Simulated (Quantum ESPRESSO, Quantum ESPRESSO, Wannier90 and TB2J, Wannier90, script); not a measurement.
**CoPd: a test of exchange couplings that could not be completed**

Aim: exchange couplings of CoPd from a Wannier model, and a test of them on the energies of other orders.

Method: PBE, plane waves, collinear spins, in Quantum ESPRESSO, Wannier90 and TB2J.

In doubt: a PseudoDojo file used here is known to give poor structures and forces, which bears on pressures, cells, forces and phonons.

**1. Set-up**

Symmetry: R-3m, No. 166, trigonal system. The conventional cell has a = 2.692 Å, b = 2.692 Å, c = 12.882 Å, α = 90.00°, β = 90.00°, γ = 120.00°. Nearest to Co lie 6 Pd at 2.65 Å and 6 Co at 2.69 Å. Nearest to Pd lie 6 Co at 2.65 Å and 6 Pd at 2.69 Å. Farther neighbours are not listed.

The cell is taken from the Materials Project. The cell comes from a database of computed structures and need not be a phase that has been made.

**2. Collinear state**

Isotropic couplings come from the two spin channels of a collinear state, so this run has no spin–orbit coupling. It also sets the energy scale for the windows.

Starting order: parallel moments.

Contents of scf.in:

```
&control
  calculation = 'scf', prefix = 'w', outdir = './tmp', pseudo_dir = './pseudo'
/
&system
  ibrav = 0, nat = 2, ntyp = 2
  ecutwfc = 82
  occupations = 'smearing', smearing = 'fd', degauss = 0.003675
  nbnd = 29
  nspin = 2
  starting_magnetization(1) = 0.176
/
&electrons
  conv_thr = 1e-09, mixing_beta = 0.4, mixing_mode = 'plain', electron_maxstep = 100
/
CELL_PARAMETERS angstrom
 1.34593306 0.77707482 4.29391938
 -1.34593306 0.77707482 4.29391938
 0.00000000 -1.55414963 4.29391938
ATOMIC_SPECIES
 Co 1.0 Co.upf
 Pd 1.0 Pd.upf
ATOMIC_POSITIONS crystal
 Co 0.00000000 0.00000000 0.00000000
 Pd 0.50000000 0.50000000 0.50000000
K_POINTS automatic
 9 9 9 0 0 0
```

The run is started by

```bash
> OMP_NUM_THREADS=1 mpirun -n 4 pw.x -nk 4 -in scf.in > scf.out
```

Log:

```text
[excerpt: banner, timings and solver notes left out]
Program PWSCF v.7.5 starts
     bravais-lattice index     =            0
     lattice parameter (alat)  =       8.6295  a.u.
     unit-cell volume          =     181.8394 (a.u.)^3
     number of atoms/cell      =            2
     number of atomic types    =            2
     number of electrons       =        35.00
     number of Kohn-Sham states=           29
     kinetic-energy cutoff     =      82.0000  Ry
     charge density cutoff     =     328.0000  Ry
     scf convergence threshold =      1.0E-09
     mixing beta               =       0.4000
     number of iterations used =            8  plain     mixing
     Exchange-correlation= PBE
                           (   1   4   3   4   0   0   0)
     celldm(1)=   8.629476  celldm(2)=   0.000000  celldm(3)=   0.000000
     celldm(4)=   0.000000  celldm(5)=   0.000000  celldm(6)=   0.000000
     crystal axes: (cart. coord. in units of alat)
               a(1) = (   0.294739   0.170168   0.940304 )
               a(2) = (  -0.294739   0.170168   0.940304 )
               a(3) = (   0.000000  -0.340336   0.940304 )
     reciprocal axes: (cart. coord. in units 2 pi/alat)
               b(1) = (  1.696415  0.979426  0.354495 )
               b(2) = ( -1.696415  0.979426  0.354495 )
               b(3) = (  0.000000 -1.958851  0.354495 )
     PseudoPot. # 1 for Co read from file:
     ./pseudo/Co.upf
     Pseudo is Norm-conserving + core correction, Zval = 17.0
     Generated using ONCVPSP code by D. R. Hamann
     PseudoPot. # 2 for Pd read from file:
     ./pseudo/Pd.upf
     Pseudo is Norm-conserving + core correction, Zval = 18.0
     Generated using ONCVPSP code by D. R. Hamann
     atomic species   valence    mass     pseudopotential
     Co               17.00     1.00000     Co( 1.00)
     Pd               18.00     1.00000     Pd( 1.00)
     Starting magnetic structure
     atomic species   magnetization
     Co              0.176
     Pd              0.000
     12 Sym. Ops., with inversion, found
   Cartesian axes
     site n.     atom                  positions (alat units)
         1        Co     tau(   1) = (   0.0000000   0.0000000   0.0000000  )
         2        Pd     tau(   2) = (   0.0000000   0.0000000   1.4104561  )
     number of k points=    85  Fermi-Dirac smearing, width (Ry)=  0.0037
[... cut ...]
     total energy              =    -577.04034213 Ry
     estimated scf accuracy    <       0.00000229 Ry
     total magnetization       =     2.12 Bohr mag/cell
     absolute magnetization    =     2.37 Bohr mag/cell
     iteration # 12     ecut=    82.00 Ry     beta= 0.40
     total energy              =    -577.04034222 Ry
     estimated scf accuracy    <       0.00000023 Ry
     total magnetization       =     2.12 Bohr mag/cell
     absolute magnetization    =     2.37 Bohr mag/cell
     iteration # 13     ecut=    82.00 Ry     beta= 0.40
     total energy              =    -577.04034224 Ry
     estimated scf accuracy    <          5.0E-09 Ry
     total magnetization       =     2.12 Bohr mag/cell
     absolute magnetization    =     2.37 Bohr mag/cell
     iteration # 14     ecut=    82.00 Ry     beta= 0.40
     Magnetic moment per site  (integrated on atomic sphere of radius R)
     atom   1 (R=0.239)  charge= 15.7616  magn=  1.9653
     atom   2 (R=0.239)  charge= 16.2377  magn=  0.2617
     End of self-consistent calculation
     Number of k-points >= 100: set verbosity='high' to print the bands.
     the Fermi energy is    18.7595 ev
!    total energy              =    -577.04034224 Ry
     estimated scf accuracy    <          9.3E-10 Ry
     smearing contrib. (-TS)   =      -0.00136481 Ry
     internal energy E=F+TS    =    -577.03897743 Ry
     The total energy is F=E-TS. E is the sum of the following terms:
     one-electron contribution =    -217.19247583 Ry
     hartree contribution      =     132.05946500 Ry
     xc contribution           =     -98.38397984 Ry
     ewald contribution        =    -393.52198677 Ry
     total magnetization       =     2.12 Bohr mag/cell
     absolute magnetization    =     2.37 Bohr mag/cell
     convergence has been achieved in  14 iterations
     XML data file, charge density, pseudopotentials, collected wavefunctions
     Called by init_run:
     Called by electrons:
     Called by c_bands:
     Called by *egterg:
     Called by h_psi:
                                        0.00s GPU  (    1854 calls)
     General routines
     Parallel routines
=------------------------------------------------------------------------------=
   JOB DONE.
=------------------------------------------------------------------------------=
=------------------------------------------------------------------------------=
   JOB DONE.
=------------------------------------------------------------------------------=
```

Elapsed: 1.8 min, on 4 MPI ranks of Arm Neoverse V2, shared host; 7.1 min of CPU time.

Read from the output:

| Property | Result |
| --- | --- |
| Fermi energy | 18.76 eV |
| magnetization | 2.12 μB |
| absolute magnetization | 2.37 μB |

Spin moment in the sphere by atom:

| atom | spin moment in the sphere (μB) |
| --- | --- |
| Co1 | 1.97 |
| Pd2 | 0.26 |

The run ends ferromagnetic, in the typed pattern.

**3. Non-self-consistent run**

This interface needs every point of a uniform mesh, without symmetry, and many empty states for the outer window.

Contents of nscf.in:

```
&control
  calculation = 'nscf', prefix = 'w', outdir = './tmp', pseudo_dir = './pseudo', verbosity = 'low'
/
&system
  ibrav = 0, nat = 2, ntyp = 2
  ecutwfc = 82
  occupations = 'smearing', smearing = 'fd', degauss = 0.003675
  nbnd = 46
  nspin = 2
  starting_magnetization(1) = 0.176
  nosym = .true., noinv = .true.
/
&electrons
  conv_thr = 1e-09, mixing_beta = 0.4, mixing_mode = 'plain', electron_maxstep = 100, diago_full_acc = .true.
/
CELL_PARAMETERS angstrom
 1.34593306 0.77707482 4.29391938
 -1.34593306 0.77707482 4.29391938
 0.00000000 -1.55414963 4.29391938
ATOMIC_SPECIES
 Co 1.0 Co.upf
 Pd 1.0 Pd.upf
ATOMIC_POSITIONS crystal
 Co 0.00000000 0.00000000 0.00000000
 Pd 0.50000000 0.50000000 0.50000000
K_POINTS crystal
216
 0.0000000000 0.0000000000 0.0000000000 0.00462963
 0.0000000000 0.0000000000 0.1666666667 0.00462963
 0.0000000000 0.0000000000 0.3333333333 0.00462963
 ... (the rest of the uniform mesh)
```

The run is started by

```bash
> OMP_NUM_THREADS=1 mpirun -n 4 pw.x -nk 4 -in nscf.in > nscf.out
```

Log:

```text
[excerpt: banner, timings and solver notes left out]
[banner, memory and clock lines left out]
     bravais-lattice index     =            0
     lattice parameter (alat)  =       8.6295  a.u.
     unit-cell volume          =     181.8394 (a.u.)^3
     number of atoms/cell      =            2
     number of atomic types    =            2
     number of electrons       =        35.00
     number of Kohn-Sham states=           46
     kinetic-energy cutoff     =      82.0000  Ry
     charge density cutoff     =     328.0000  Ry
[...]
new r_m :   0.2394 (alat units)  2.0660 (a.u.) for type    2
     The potential is recalculated from file :
     ./tmp/w.save/charge-density
     Starting wfcs are   19 randomized atomic wfcs +   27 random wfcs
     Band Structure Calculation
     End of band structure calculation
     Number of k-points >= 100: set verbosity='high' to print the bands.
     the Fermi energy is    18.7223 ev
     (compare with:    18.7595 eV, computed in scf)
     XML data file, pseudopotentials, collected wavefunctions
                                        0.00s GPU  (    3653 calls)
                                        0.00s GPU  (    3653 calls)
```

The job ended after 3.4 min (4 MPI ranks; 14 min of CPU time).

**4. The interface to Wannier90, spin up**

Overlaps and projections are written for Wannier90; the same call with spin_component = 'down' serves the other channel.

Contents of pw2wan.in:

```
&inputpp
  outdir = './tmp', prefix = 'w', seedname = 'w_up'
  write_mmn = .true., write_amn = .true., spin_component = 'up'
/
```

The run is started by

```bash
> OMP_NUM_THREADS=1 mpirun -n 4 pw2wannier90.x -in pw2wan.in > pw2wannier90_up.out
```

Log:

```text
[excerpt: banner, timings and solver notes left out]
[banner, memory and clock lines left out]
     Reading nscf_save data
     ./tmp/w.save/
     IMPORTANT: XC functional enforced from input :
     Exchange-correlation= PBE
                           (   1   4   3   4   0   0   0)
     Any further DFT definition will be discarded
     Please, verify this is what you really want
     Reading collected, re-writing distributed wavefunctions
      Spin CASE ( up )
  Wannier mode is: standalone
  -----------------
  *** Reading nnkp
  -----------------
[...]
0.000000    0.000000    0.000000  1  2  1    1.000000
[... cut ...]
  Reading data about k-point neighbours
  All neighbours are found
  Opening pp-files
  *** Compute  A projections
  Number of local k points =      432
     431     432
  AMN calculated
  ---------------
  *** Compute  M
  ---------------
  Number of local k points =      432
     431     432
  MMN calculated
  *** Orbital terms are not computed
  *** SHC terms are not computed
  ----------------
  *** Write bands
  ----------------
  *** Plot info is not printed
  *** Parity info is not printed
  ------------
  *** Stop pp
  ------------
     Internal routines:
     Internal routines:
```

Elapsed: 33 s, on 4 MPI ranks; 2.2 min of CPU time.

**5. A variant**

This run tests a mistake that is easy to make.

Contents of w_up.win:

```
num_wann = 18
num_bands = 38
exclude_bands = 1-8
dis_win_max = 19.76
dis_froz_max = 18.76
dis_num_iter = 100
dis_conv_tol = 1e-7
dis_mix_ratio = 0.8
num_iter = 0
conv_tol = 1e-6
conv_window = 4
num_print_cycles = 50
guiding_centres = true
write_hr = true
write_xyz = true
begin projections
f=0.000000,0.000000,0.000000:s;p;d
f=0.500000,0.500000,0.500000:s;p;d
end projections
begin unit_cell_cart
ang
 1.34593306 0.77707482 4.29391938
 -1.34593306 0.77707482 4.29391938
 0.00000000 -1.55414963 4.29391938
end unit_cell_cart
begin atoms_frac
Co 0.00000000 0.00000000 0.00000000
Pd 0.50000000 0.50000000 0.50000000
end atoms_frac
mp_grid = 6 6 6
begin kpoints
 0.0000000000 0.0000000000 0.0000000000
 0.0000000000 0.0000000000 0.1666666667
 0.0000000000 0.0000000000 0.3333333333
 ... (the rest of the uniform mesh)
end kpoints
```

The run is started by

```bash
> OMP_NUM_THREADS=1 wannier90.x w_up > wannier90_bad.out
```

Log:

```text
[excerpt: banners, tables of k-points and intermediate centres left out]
                                    SYSTEM
                                    ------
                              Lattice Vectors (Ang)
                    a_1     1.345933   0.777075   4.293919
                    a_2    -1.345933   0.777075   4.293919
                    a_3     0.000000  -1.554150   4.293919
                   Unit Cell Volume:      26.94582  (Ang^3)
                        Reciprocal-Space Vectors (Ang^-1)
                    b_1     2.334137   1.347615   0.487758
[...]
*------------------------------- DISENTANGLE --------------------------------*
 +----------------------------------------------------------------------------+
 |                              Energy  Windows                               |
 |                              ---------------                               |
 |                   Outer:   10.69481  to   19.76000  (eV)                   |
 |                   Inner:   10.69481  to   18.76000  (eV)                   |
 +----------------------------------------------------------------------------+
 Error at k-point    1 ndimwin 12 num_wann 18
 Exiting.......
 dis_windows: Energy window contains fewer states than number of target WFs
 (rank: 0)
```

The run ended with an error.

The program's message: “dis_windows: Energy window contains fewer states than number of target WFs”

The fault put into the input: an outer window too narrow for the functions.

The subspace is picked from the outer window, which must hold at least as many states as functions at every k-point. Its top has to go up.

**6. Wannier90, spin up**

The subspace is chosen for smoothness across the zone with the frozen states kept; with no localisation steps the functions are the projections of the trial orbitals on that subspace.

Changes to w_up.win since step 5:

```diff
@@ -3,4 +3,4 @@
 exclude_bands = 1-8
-dis_win_max = 19.76
-dis_froz_max = 18.76
+dis_win_max = 66.58
+dis_froz_max = 21.76
 dis_num_iter = 100
```

The run is started by

```bash
> OMP_NUM_THREADS=1 mpirun -n 4 wannier90.x w_up > wannier90_up.out
```

Log:

```text
[excerpt: banners, tables of k-points and intermediate centres left out]
                                    SYSTEM
                                    ------
                              Lattice Vectors (Ang)
                    a_1     1.345933   0.777075   4.293919
                    a_2    -1.345933   0.777075   4.293919
                    a_3     0.000000  -1.554150   4.293919
                   Unit Cell Volume:      26.94582  (Ang^3)
                        Reciprocal-Space Vectors (Ang^-1)
                    b_1     2.334137   1.347615   0.487758
[...]
 All done: wannier90 exiting
```

Hardware: 4 MPI ranks.

Numbers from this step:

* gauge-invariant spread: 11.05 Å²
* diagonal spread: 0 Å²
* off-diagonal spread: 8.791 Å²
* total spread: 19.85 Å²

Interpolated by postw90 (geninterp) along a path through the zone, the model misses the run's bands near the Fermi energy by 14 meV r.m.s. (78 meV at most).

**7. Wannier90, spin down**

w_dn.win is the same file as w_up.win; the overlaps are those of the other spin channel.

The run is started by

```bash
> OMP_NUM_THREADS=1 mpirun -n 4 wannier90.x w_dn > wannier90_dn.out
```

Log:

```text
[excerpt: banners, tables of k-points and intermediate centres left out]
                                    SYSTEM
                                    ------
                              Lattice Vectors (Ang)
                    a_1     1.345933   0.777075   4.293919
                    a_2    -1.345933   0.777075   4.293919
                    a_3     0.000000  -1.554150   4.293919
                   Unit Cell Volume:      26.94582  (Ang^3)
                        Reciprocal-Space Vectors (Ang^-1)
                    b_1     2.334137   1.347615   0.487758
[...]
 All done: wannier90 exiting
```

This step gave:

```yaml
gauge_invariant_spread: 11.20 Å²
diagonal_spread: 0 Å²
off_diagonal_spread: 8.902 Å²
total_spread: 20.10 Å²
```

Interpolated by postw90 (geninterp) along a path through the zone, the model misses the run's bands near the Fermi energy by 5.3 meV r.m.s. (58 meV at most).

[end of part 1 of 2]

[Logs and program files are shortened in this print: banners, set-up blocks, solver, clock and traceback lines can be left out without a mark of their own.]

[Logs are printed without paths, hosts, clocks, repeated set-up lines and the standing remarks that a program may print on its own settings, such as how far it seeks lower states.]

[Hosts, paths, dates, database ids (printed as entryN), source tags and the programs' standing remarks are cut or masked in the printed files.]

[Where a cell is said to come from a database of computed structures, the database is the Materials Project.]

[Lattice constants of own cells that a recipe calls measured were typed without a cited source.]
